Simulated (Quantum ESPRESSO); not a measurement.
# BaF2 (Frankdicksonite): electronic free energy of the static lattice less the lowest against volume, fitted and tested on a withheld row

System: BaF2 (Frankdicksonite), 1 Ba and 2 F in the cell, space group Fm-3m. From the study “BaF2 (Frankdicksonite): phonon frequency against volume, with a fit”.

Method: DFT PBE, scalar-relativistic, plane waves, GBRV ultrasoft pseudopotentials (Quantum ESPRESSO 7.5). Settings shared by all rows: cutoff 55 Ry, 8×8×8 k-mesh, fixed occupations, SCF threshold 1.00e-12 Ry.

Each row is one run; the cell is scaled evenly and the fractional positions agree within 0.0002.

The table, with one value held back (times on 4 MPI ranks of Arm Neoverse V2, shared host):

```csv
volume (Å³/atom),electronic free energy of the static lattice less the lowest (meV/atom),time
19.323,14.10,13 s
19.94,?,13 s
20.557,0.00,14 s
21.174,2.91,15 s
21.79,11.06,18 s
```

Fit the rows given and predict the electronic free energy of the static lattice less the lowest at volume = 19.94 Å³/atom.

**Law.** Energy against volume follows the Birch–Murnaghan form, which is a polynomial in the Eulerian strain: second order (which fixes B′ at 4), a parabola in t = (V/20.557)^(−2/3) − 1. In symbols, E = c0 + c1 t + c2 t², with electronic free energy of the static lattice less the lowest in meV/atom.

**Fit.** Least squares on 4 rows gives c0 = 0.027801, c1 = 6.1909 and c2 = 7777.59.

```csv
volume (Å³/atom),t,computed,fit,computed − fit
19.323,0.042134,14.10,14.096,0.004
20.557,0,0.00,0.028,-0.028
21.174,-0.019522,2.91,2.871,0.039
21.79,-0.038089,11.06,11.075,-0.015
```

The slope vanishes at t = -3.98e-4, so the minimum lies at V = 20.557 × (1 + t)^(−3/2) = 20.57 Å³/atom. There B = V d²E/dV² = (4/9)(1 + t)² (d²E/dt²) / V = 53.8 GPa.

**Prediction.** At volume = 19.94 Å³/atom, t = 0.020524, so the law predicts 3.431 meV/atom. The computed value is 3.34 meV/atom, 0.091 below the prediction. The row lies between fitted rows, so this is an interpolation.

[Host names and launcher messages were left out of these logs when they were recorded.]

[Logs are printed without paths, hosts, clocks, repeated set-up lines and the standing remarks that a program may print on its own settings, such as how far it seeks lower states.]

[Hosts, paths, dates, database ids (printed as entryN), source tags and the programs' standing remarks are cut or masked in the printed files.]
